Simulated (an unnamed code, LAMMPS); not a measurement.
# Elastic response of a frame of amorphous poly(p-phenylene) (as short chains C26H22) from 500 K (144 atoms)

How stiff is a frame of amorphous poly(p-phenylene) (as short chains C26H22) from 500 K (144 atoms), and how do its levels respond to strain?

Method: Kohn-Sham DFT, PBE+D4, PAW (set soft_2), plane waves, in the unnamed code.

### Step 1. Set-up

The cell holds 144 atoms: 78 C and 66 H. Its edges and angles: a = 11.754 Å, b = 11.754 Å, c = 11.754 Å, α = 90.0°, β = 90.0°, γ = 90.0°. 3 poly(p-phenylene) chains of 4 units with methyl end groups placed at random, at 1.03 g/cm³; overlaps pushed apart, then 20 ps at 800 K with MMFF94 bonds, angles, torsions, charges and radii (Halgren, J. Comput. Chem. 17, 490 (1996)) in harmonic and 12-6 forms. Snapshot after 30 ps at 500 K and fixed volume.

Limits known from the start: The network of contacts between molecules at the start is that of the classical potential that made the cell, and needn't be the one that DFT or experiment would give. Only the Γ point is sampled.

### Step 2. Single point at the start

A single point comes first, to see the forces before anything moves.

The input, input.yaml:

```yaml
crystal:
  lattice:
    - [11.75411, 0.0, 0.0]
    - [0.0, 11.75411, 0.0]
    - [0.0, 0.0, 11.75411]
  atoms:
    - { symbol: C, position: [0.44434, 0.27204, 0.25708] }
    - { symbol: C, position: [0.3289, 0.30825, 0.21085] }
    - { symbol: C, position: [0.23264, 0.2845, 0.27246] }
    - { symbol: C, position: [0.13338, 0.34185, 0.25429] }
    - { symbol: C, position: [0.12125, 0.41329, 0.16418] }
    - { symbol: C, position: [0.21538, 0.42807, 0.0931] }
    - { symbol: C, position: [0.32292, 0.37173, 0.11456] }
    - { symbol: C, position: [0.01224, 0.46201, 0.13487] }
    - { symbol: C, position: [0.97976, 0.4651, 0.01635] }
    - { symbol: C, position: [0.88923, 0.53804, 0.985] }
    - { symbol: C, position: [0.83507, 0.60816, 0.05935] }
    - { symbol: C, position: [0.8642, 0.59397, 0.17564] }
    - { symbol: C, position: [0.94521, 0.513, 0.21672] }
    - { symbol: C, position: [0.74859, 0.68476, 0.02667] }
    - { symbol: C, position: [0.7574, 0.76964, 0.94071] }
    - { symbol: C, position: [0.66596, 0.83913, 0.93241] }
    - { symbol: C, position: [0.55928, 0.82137, 0.97959] }
    - { symbol: C, position: [0.54804, 0.72966, 0.05259] }
    - { symbol: C, position: [0.64216, 0.66873, 0.07754] }
    - { symbol: C, position: [0.46955, 0.90175, 0.96425] }
    - { symbol: C, position: [0.4155, 0.96283, 0.04994] }
    - { symbol: C, position: [0.33687, 0.04873, 0.03297] }
    - { symbol: C, position: [0.3162, 0.07614, 0.91715] }
    - { symbol: C, position: [0.37522, 0.02313, 0.83032] }
    - { symbol: C, position: [0.44756, 0.93766, 0.85582] }
    - { symbol: C, position: [0.2682, 0.19192, 0.89888] }
    - { symbol: H, position: [0.42595, 0.17978, 0.29404] }
    - { symbol: H, position: [0.4734, 0.3168, 0.33056] }
    - { symbol: H, position: [0.51671, 0.26451, 0.20533] }
    - { symbol: H, position: [0.24323, 0.23196, 0.34744] }
    - { symbol: H, position: [0.0574, 0.32304, 0.30439] }
    - { symbol: H, position: [0.20391, 0.48586, 0.0183] }
    [... 106 atom lines left out ...]
    - { symbol: H, position: [0.6921, 0.11019, 0.62492] }
    - { symbol: H, position: [0.90845, 0.86459, 0.51097] }
    - { symbol: H, position: [0.89784, 0.93271, 0.31632] }
    - { symbol: H, position: [0.88302, 0.02288, 0.74472] }
    - { symbol: H, position: [0.83636, 0.87278, 0.70764] }
    - { symbol: H, position: [0.75313, 0.97987, 0.74208] }
kpoints:
  mp_grid: { grid: [1, 1, 1] }
hamiltonian:
  xc: pbe
  dispersion: d4
scf:
  occupations: { method: fermi_dirac, width: 0.025 }
output:
  forces: true
```

Run with:

```sh
dft run input.yaml --threads 4 --pin off --max-ram 8192MiB --backend cpu --events-out ev --progress --plain --runs-dir out
```

Numbers of over 12 decimals in the logs are rounded to 6 here.

The program printed:

```text
[...]
Pseudopotentials: kind: paw
Pseudopotential: C, paw, valence charge 4, recommended cutoff 420 eV (normal), C.paw
Pseudopotential: H, paw, valence charge 1, recommended cutoff 420 eV (normal), H.paw
[... 5 lines on functional and potentials left out ...]
Crystal: 144 atoms, lattice volume = 1623.937 Å³
Basis set: ecut = 420 eV, 31559 PW (Γ), exchange–correlation on 160×160×160 points (8 copies of the dense FFT grid, shifted against one another)
Bands: 333, of which v1, the nominal top of the filled ones, is band 189 counted from 1 (188 counted from 0)
Symmetry: 1 space group operations
Space group: P1 (ITA 1), of the structure as read, at distance tolerance 1.2e-4 Å
k-points: 1
[... 5 lines on functional and potentials left out ...]
Initial density: superposition of atomic densities (neutral atoms: chi_scale 0, normalization atom), corrected by the library's trained network
Initial wavefunctions: pseudopotential atomic-orbital guess
[...]
SCF iter   1: F=—  HF=-20624.991330 eV  |F-HF|=—  |Δ(HF+E_count)|=         —  Δρ=3.74e-3  dr2=3.39e-1  ethr=1.77e-3  ⟨swp⟩=6.0  Hψ=1528  notcnv=0  defer=77
preconditioner: auto → Resta (q_TF=auto, 2.140 Å⁻¹)  ε∞=2.5  [insulator: Δε(μ)=3.045 eV  Ē_g=14.843 eV  σ=0.025 eV  W_gap=1.00  n_scr=256 (ndim 8)  ℏωp=17.9 eV  f_vac=0.244  D(μ)=0.00/eV (n_scr^D=0)  ε∞_Penn≈2.5]
SCF iter   2: F=—  HF=-20624.960175 eV  |F-HF|=—  |Δ(HF+E_count)|=   3.12e-2  Δρ=1.91e-3  dr2=6.28e-2  ethr=8.96e-5  ⟨swp⟩=3.0  Hψ=581  notcnv=0  defer=135
SCF iter   3: F=—  HF=-20624.972417 eV  |F-HF|=—  |Δ(HF+E_count)|=   1.22e-2  Δρ=7.05e-4  dr2=1.15e-2  ethr=1.66e-5  ⟨swp⟩=3.0  Hψ=326  notcnv=0  defer=21
automatic band count: iteration 3 solves 219 bands in place of 333: the levels show a gap, and the empty bands left out lie too high to hold charge; the band table lists the bands solved (type scf.n_extra_bands for more)
SCF iter   4: F=—  HF=-20624.974131 eV  |F-HF|=—  |Δ(HF+E_count)|=   1.71e-3  Δρ=2.21e-4  dr2=1.44e-3  ethr=3.05e-6  ⟨swp⟩=2.0  Hψ=355  notcnv=0  defer=21
SCF iter   5: F=—  HF=-20624.974323 eV  |F-HF|=—  |Δ(HF+E_count)|=   1.92e-4  Δρ=9.39e-5  dr2=2.23e-4  ethr=3.82e-7  ⟨swp⟩=2.0  Hψ=373  notcnv=0  defer=21
SCF iter   6: F=—  HF=-20624.974262 eV  |F-HF|=—  |Δ(HF+E_count)|=   6.12e-5  Δρ=3.53e-5  dr2=2.92e-5  ethr=5.91e-8  ⟨swp⟩=2.0  Hψ=346  notcnv=0  defer=21
SCF iter   7: F=—  HF=-20624.974472 eV  |F-HF|=—  |Δ(HF+E_count)|=   2.11e-4  Δρ=1.12e-5  dr2=3.19e-6  ethr=7.73e-9  ⟨swp⟩=2.0  Hψ=369  notcnv=0  defer=21
SCF iter   8: F=—  HF=-20624.974472 eV  |F-HF|=—  |Δ(HF+E_count)|=   2.44e-7  Δρ=4.15e-6  dr2=4.08e-7  ethr=8.43e-10  ⟨swp⟩=2.0  Hψ=359  notcnv=0  defer=21
SCF iter   9: F=-20624.974472 eV  HF=-20624.974472 eV  |F-HF|=3.85e-8  |Δ(HF+E_count)|=   4.17e-8  Δρ=1.70e-6  dr2=7.79e-8  ethr=2.65e-11  ⟨swp⟩=4.0  Hψ=751  notcnv=0
SCF 1 converged in 9 iterations: F = -20624.974472 eV  dr2 = 7.79e-8
[...]
SCF converged after 9 iterations
Free energy (F): -20624.974472 eV
Harris-Foulkes:  -20624.974472 eV  (|F-HF|=3.85e-8)
Internal energy: -20624.974472 eV  (E = F + TS)
E sigma→0 (E₀):  -20624.974472 eV
Fermi energy:    1.483649 eV
--- Per-component energies (eV) ---
[...]
Σ components = -20624.974472   (vs F -20624.974472, Δ=0.00e0)
--- Forces (eV/Å), atoms counted from 1 ---
  atom   1  C     -2.37299354    -3.29330821     1.42431318
  atom   2  C      2.77552532    -0.40464426     0.28365593
  atom   3  C      0.10458163    -0.20509449     1.51251203
  atom   4  C     -1.02038052    -1.28827090     1.13803645
[...]
atom 144  H     -3.05959704     0.57164249     1.54743174
  max |Σ_I F_I| component: 7.87e-5 eV/Å
```

Elapsed: 12 s, on 4 threads of Arm Neoverse V2, shared host; peak memory 1.7 GiB.

The r.m.s. force at the start is 1.1 eV/Å.

### Step 3. Cell and atoms relaxed

Cell and atoms are freed together, to release stress as well as forces.

The input, input.yaml:

```yaml
crystal:
  lattice:
    - [11.75411, 0.0, 0.0]
    - [0.0, 11.75411, 0.0]
    - [0.0, 0.0, 11.75411]
  atoms:
    [... the 144 atom lines of step 2 ...]
kpoints:
  mp_grid: { grid: [1, 1, 1] }
hamiltonian:
  xc: pbe
  dispersion: d4
scf:
  occupations: { method: fermi_dirac, width: 0.025 }
output:
  forces: true
relax:
  f_tol: 0.05
  max_steps: 150
  cell: {}
```

The program printed:

```text
[...]
Crystal: 144 atoms, lattice volume = 1623.937 Å³
Basis set: ecut = 420 eV, 31559 PW (Γ), exchange–correlation on 160×160×160 points (8 copies of the dense FFT grid, shifted against one another)
Bands: 333, of which v1, the nominal top of the filled ones, is band 189 counted from 1 (188 counted from 0)
Symmetry: 1 space group operations
[...]
k-points: 1
[...]
SCF iter   1: F=—  HF=-20624.991331 eV  |F-HF|=—  |Δ(HF+E_count)|=         —  Δρ=3.74e-3  dr2=3.39e-1  ethr=1.77e-3  ⟨swp⟩=6.0  Hψ=1528  notcnv=0  defer=77
[...]
SCF iter   9: F=-20624.974472 eV  HF=-20624.974472 eV  |F-HF|=3.72e-8  |Δ(HF+E_count)|=   4.38e-8  Δρ=1.67e-6  dr2=7.68e-8  ethr=2.65e-11  ⟨swp⟩=4.0  Hψ=865  notcnv=0
SCF 1 converged in 9 iterations: F = -20624.974472 eV  dr2 = 7.68e-8
[...]
relax step   1: F+E_penalty+E_count = -20624.97447184 eV  Δ(F+E_penalty+E_count) = +0.000e0 eV  max|allowed force component| = 3.696e0 eV/Å  Δτ_max = 0.0000 Å  P = +3.072 GPa  Ω = 1623.937 Å³  (9 SCF iters, dr2 threshold 1.00e-7 eV, accepted)
[... from here on, the SCF cycles and remarks between the steps are left out ...]
relax step   2: F+E_penalty+E_count = -20631.98400428 eV  Δ(F+E_penalty+E_count) = -7.010e0 eV  max|allowed force component| = 1.962e0 eV/Å  Δτ_max = 0.1949 Å  P = -0.119 GPa  Ω = 1664.315 Å³  energy of the carried Pulay correction = -8.555e-2 eV  (8 SCF iters, dr2 threshold 1.44e-5 eV, accepted)
relax step   3: F+E_penalty+E_count = -20633.42592588 eV  Δ(F+E_penalty+E_count) = -1.442e0 eV  max|allowed force component| = 1.062e0 eV/Å  Δτ_max = 0.1915 Å  P = -0.751 GPa  Ω = 1672.928 Å³  energy of the carried Pulay correction = -1.035e-1 eV  (7 SCF iters, dr2 threshold 1.44e-5 eV, accepted)
relax step   4: F+E_penalty+E_count = -20633.90635390 eV  Δ(F+E_penalty+E_count) = -4.804e-1 eV  max|allowed force component| = 6.353e-1 eV/Å  Δτ_max = 0.2000 Å  P = -0.132 GPa  Ω = 1599.562 Å³  energy of the carried Pulay correction = +5.268e-2 eV  (7 SCF iters, dr2 threshold 1.44e-5 eV, accepted)
relax step   5: F+E_penalty+E_count = -20634.08743543 eV  Δ(F+E_penalty+E_count) = -1.811e-1 eV  max|allowed force component| = 3.344e-1 eV/Å  Δτ_max = 0.2000 Å  P = -0.050 GPa  Ω = 1601.771 Å³  energy of the carried Pulay correction = +4.787e-2 eV  (7 SCF iters, dr2 threshold 1.44e-5 eV, accepted)
relax step   6: F+E_penalty+E_count = -20634.24423342 eV  Δ(F+E_penalty+E_count) = -1.568e-1 eV  max|allowed force component| = 7.008e-2 eV/Å  Δτ_max = 0.2000 Å  P = -0.019 GPa  Ω = 1592.126 Å³  energy of the carried Pulay correction = +6.891e-2 eV  (7 SCF iters, dr2 threshold 6.99e-6 eV, accepted)
relax step   7: F+E_penalty+E_count = -20634.32258770 eV  Δ(F+E_penalty+E_count) = -7.835e-2 eV  max|allowed force component| = 1.037e-1 eV/Å  Δτ_max = 0.1848 Å  P = -0.159 GPa  Ω = 1578.716 Å³  energy of the carried Pulay correction = +9.837e-2 eV  (9 SCF iters, dr2 threshold 3.07e-7 eV, accepted)
relax step   8: F+E_penalty+E_count = -20634.34078326 eV  Δ(F+E_penalty+E_count) = -1.820e-2 eV  max|allowed force component| = 8.425e-2 eV/Å  Δτ_max = 0.1267 Å  P = -0.089 GPa  Ω = 1582.651 Å³  energy of the carried Pulay correction = +8.970e-2 eV  (8 SCF iters, dr2 threshold 6.72e-7 eV, accepted)
relax step   9: F+E_penalty+E_count = -20634.36743128 eV  Δ(F+E_penalty+E_count) = -2.665e-2 eV  max|allowed force component| = 4.308e-2 eV/Å  Δτ_max = 0.1488 Å  P = -0.075 GPa  Ω = 1579.033 Å³  energy of the carried Pulay correction = +9.767e-2 eV  (8 SCF iters, dr2 threshold 4.44e-7 eV, accepted)
relax step  10: F+E_penalty+E_count = -20634.38256086 eV  Δ(F+E_penalty+E_count) = -1.513e-2 eV  max|allowed force component| = 6.772e-2 eV/Å  Δτ_max = 0.1331 Å  P = +0.049 GPa  Ω = 1578.612 Å³  energy of the carried Pulay correction = +9.860e-2 eV  (9 SCF iters, dr2 threshold 5.00e-8 eV, accepted)
relax step  11: F+E_penalty+E_count = -20634.38731138 eV  Δ(F+E_penalty+E_count) = -4.751e-3 eV  max|allowed force component| = 1.016e-1 eV/Å  Δτ_max = 0.1663 Å  P = -0.177 GPa  Ω = 1577.584 Å³  energy of the carried Pulay correction = +1.009e-1 eV  (8 SCF iters, dr2 threshold 2.87e-7 eV, accepted)
relax step  12: F+E_penalty+E_count = -20634.38831778 eV  Δ(F+E_penalty+E_count) = -1.006e-3 eV  max|allowed force component| = 1.274e-1 eV/Å  Δτ_max = 0.0554 Å  P = +0.094 GPa  Ω = 1579.016 Å³  energy of the carried Pulay correction = +9.771e-2 eV  (8 SCF iters, dr2 threshold 6.45e-7 eV, accepted)
relax step  13: F+E_penalty+E_count = -20634.38919701 eV  Δ(F+E_penalty+E_count) = -8.792e-4 eV  max|allowed force component| = 5.861e-2 eV/Å  Δτ_max = 0.0383 Å  P = -0.006 GPa  Ω = 1581.256 Å³  energy of the carried Pulay correction = +9.277e-2 eV  (7 SCF iters, dr2 threshold 1.01e-6 eV, accepted)
relax step  14: F+E_penalty+E_count = -20634.39965384 eV  Δ(F+E_penalty+E_count) = -1.046e-2 eV  max|allowed force component| = 4.736e-2 eV/Å  Δτ_max = 0.0676 Å  P = +0.018 GPa  Ω = 1577.144 Å³  energy of the carried Pulay correction = +1.018e-1 eV  (7 SCF iters, dr2 threshold 2.15e-7 eV, accepted)
relax step  15: F+E_penalty+E_count = -20634.39768441 eV  Δ(F+E_penalty+E_count) = +1.969e-3 eV  max|allowed force component| = 4.423e-2 eV/Å  Δτ_max = 0.0589 Å  P = -0.009 GPa  Ω = 1579.223 Å³  energy of the carried Pulay correction = +9.725e-2 eV  (10 SCF iters, accepted)
relax step  16: F+E_penalty+E_count = -20634.37822949 eV  Δ(F+E_penalty+E_count) = +1.945e-2 eV  max|allowed force component| = 4.589e-2 eV/Å  Δτ_max = 0.0000 Å  P = -0.049 GPa  Ω = 1579.223 Å³  stress off target by 1.78e-1 GPa  SCF on the basis re-selected at this cell (its energy is not comparable with the rows above)  (6 SCF iters)
relax step  17: F+E_penalty+E_count = -20634.42412990 eV  Δ(F+E_penalty+E_count) = -4.590e-2 eV  max|allowed force component| = 2.193e-2 eV/Å  Δτ_max = 0.0297 Å  P = +0.012 GPa  Ω = 1564.609 Å³  energy of the carried Pulay correction = +3.179e-2 eV  (8 SCF iters, dr2 threshold 7.88e-8 eV, accepted)
relax step  18: F+E_penalty+E_count = -20634.44716416 eV  Δ(F+E_penalty+E_count) = -2.303e-2 eV  max|allowed force component| = 2.363e-2 eV/Å  Δτ_max = 0.0563 Å  P = -0.011 GPa  Ω = 1557.797 Å³  energy of the carried Pulay correction = +4.694e-2 eV  (10 SCF iters, dr2 threshold 7.73e-9 eV, accepted)
relax step  19: F+E_penalty+E_count = -20634.45811489 eV  Δ(F+E_penalty+E_count) = -1.095e-2 eV  max|allowed force component| = 1.907e-2 eV/Å  Δτ_max = 0.0394 Å  P = +0.001 GPa  Ω = 1554.946 Å³  energy of the carried Pulay correction = +5.331e-2 eV  (10 SCF iters, accepted)
relax step  20: F+E_penalty+E_count = -20634.45792720 eV  Δ(F+E_penalty+E_count) = +1.877e-4 eV  max|allowed force component| = 1.589e-2 eV/Å  Δτ_max = 0.0385 Å  P = -0.006 GPa  Ω = 1556.040 Å³  energy of the carried Pulay correction = +5.125e-2 eV  (10 SCF iters, accepted)
relax step  21: F+E_penalty+E_count = -20634.42202803 eV  Δ(F+E_penalty+E_count) = +3.590e-2 eV  max|allowed force component| = 1.442e-2 eV/Å  Δτ_max = 0.0000 Å  P = -0.026 GPa  Ω = 1556.040 Å³  stress off target by 8.31e-2 GPa  SCF on the basis re-selected at this cell (its energy is not comparable with the rows above)  (5 SCF iters)
relax step  22: F+E_penalty+E_count = -20634.45464066 eV  Δ(F+E_penalty+E_count) = -3.261e-2 eV  max|allowed force component| = 1.133e-1 eV/Å  Δτ_max = 0.1372 Å  P = -0.040 GPa  Ω = 1545.829 Å³  energy of the carried Pulay correction = +2.373e-2 eV  (10 SCF iters, dr2 threshold 1.73e-8 eV, accepted)
relax step  23: F+E_penalty+E_count = -20634.46005848 eV  Δ(F+E_penalty+E_count) = -5.418e-3 eV  max|allowed force component| = 9.639e-2 eV/Å  Δτ_max = 0.0220 Å  P = +0.046 GPa  Ω = 1544.423 Å³  energy of the carried Pulay correction = +2.687e-2 eV  (6 SCF iters, dr2 threshold 8.03e-7 eV, accepted)
relax step  24: F+E_penalty+E_count = -20634.45730213 eV  Δ(F+E_penalty+E_count) = +2.756e-3 eV  max|allowed force component| = 2.943e-2 eV/Å  Δτ_max = 0.0461 Å  P = -0.001 GPa  Ω = 1546.891 Å³  energy of the carried Pulay correction = +2.150e-2 eV  (6 SCF iters, dr2 threshold 5.81e-7 eV, accepted)
relax step  25: F+E_penalty+E_count = -20634.44775953 eV  Δ(F+E_penalty+E_count) = +9.543e-3 eV  max|allowed force component| = 2.973e-2 eV/Å  Δτ_max = 0.0000 Å  P = -0.004 GPa  Ω = 1546.891 Å³  stress off target by 5.53e-2 GPa  SCF on the basis re-selected at this cell (its energy is not comparable with the rows above)  (6 SCF iters)
relax step  26: F+E_penalty+E_count = -20634.46373695 eV  Δ(F+E_penalty+E_count) = -1.598e-2 eV  max|allowed force component| = 2.030e-1 eV/Å  Δτ_max = 0.1184 Å  P = -0.053 GPa  Ω = 1541.602 Å³  energy of the carried Pulay correction = +1.224e-2 eV  (10 SCF iters, dr2 threshold 7.65e-9 eV, accepted)
relax step  27: F+E_penalty+E_count = -20634.47064082 eV  Δ(F+E_penalty+E_count) = -6.904e-3 eV  max|allowed force component| = 1.564e-2 eV/Å  Δτ_max = 0.0391 Å  P = +0.010 GPa  Ω = 1539.554 Å³  energy of the carried Pulay correction = +1.665e-2 eV  (5 SCF iters, dr2 threshold 2.58e-6 eV, accepted)
relax step  28: F+E_penalty+E_count = -20634.44965467 eV  Δ(F+E_penalty+E_count) = +2.099e-2 eV  max|allowed force component| = 1.538e-2 eV/Å  Δτ_max = 0.0000 Å  P = +0.006 GPa  Ω = 1539.554 Å³  stress off target by 3.18e-2 GPa  SCF on the basis re-selected at this cell (its energy is not comparable with the rows above)  (6 SCF iters)
[...]
SCF converged after 6 iterations
Free energy (F): -20634.449655 eV
[...]
Internal energy: -20634.449655 eV  (E = F + TS)
E sigma→0 (E₀):  -20634.449655 eV
Fermi energy:    1.765069 eV
[...]
--- Forces (eV/Å), atoms counted from 1 ---
  atom   1  C     -0.00899421     0.00205003    -0.00025712
  atom   2  C      0.00898204     0.00172110     0.00061175
  atom   3  C     -0.01309930     0.00290340     0.00072570
  atom   4  C      0.00713087     0.00219963     0.00125380
  atom   5  C     -0.00333543     0.00223640    -0.00254074
  atom   6  C      0.00798972    -0.00391179    -0.00011205
  atom   7  C     -0.00582273     0.00162245     0.00074374
  atom   8  C      0.00638098    -0.00701211    -0.00000653
  atom   9  C      0.00172744     0.00216824     0.00354705
  atom  10  C      0.00239767     0.00031501    -0.00186359
  atom  11  C     -0.00769528     0.00301907     0.00084398
  atom  12  C      0.00264690    -0.00327918    -0.00585420
  atom  13  C     -0.00575125    -0.00099444     0.00535620
  atom  14  C      0.00069125    -0.00288749     0.00100024
[...]
atom 143  H     -0.00241664    -0.00182299     0.00005511
  atom 144  H     -0.00065492    -0.00171000     0.00157131
  max |Σ_I F_I| component: 5.38e-6 eV/Å
--- Stress (GPa, compression-positive) ---
       -0.006600      -0.001949       0.003217
       -0.001951       0.016659      -0.018547
        0.003216      -0.018547       0.008280
  P = ⅓ Tr σ = 0.0061 GPa (0.061 kbar)
--- Relaxed structure (24 steps of the walk, 24 accepted, 4 SCFs on fresh bases) ---
  F+E_penalty+E_count = -20634.44965467 eV   max|allowed force component| = 1.538e-2 eV/Å   (the final SCF, on the basis selected at the relaxed cell)
  cell:  # Å, volume = 1539.5535 Å³
    - [10.961984, -0.652277, -0.051156]
    - [-0.652277, 12.243089, -0.349498]
    - [-0.051156, -0.349498, 11.518257]
  atoms:
    - { symbol: C, position: [0.466164, 0.291117, 0.270609] }
    - { symbol: C, position: [0.352572, 0.327816, 0.219446] }
    - { symbol: C, position: [0.237233, 0.295378, 0.265418] }
    - { symbol: C, position: [0.132409, 0.335594, 0.224809] }
[...]
- { symbol: H, position: [0.702292, 0.956425, 0.724375] }
```

Run time: 6.9 min. Hardware: 4 threads; peak memory 1.8 GiB.

The relaxation converged after 24 steps, with a largest force component of 0.015 eV/Å.

(Part 1 of 3 ends here.)

[Logs are printed without paths, hosts, clocks, repeated set-up lines and the standing remarks that a program may print on its own settings, such as how far it seeks lower states.]

[Hosts, paths, dates, database ids (printed as entryN), source tags and the programs' standing remarks are cut or masked in the printed files.]

[The MMFF94 radii named for the starting cell were scaled by 0.96; in molecules described by MMFF94, hydrogen bound to N, O or S took a small fixed 12-6 site in their place.]
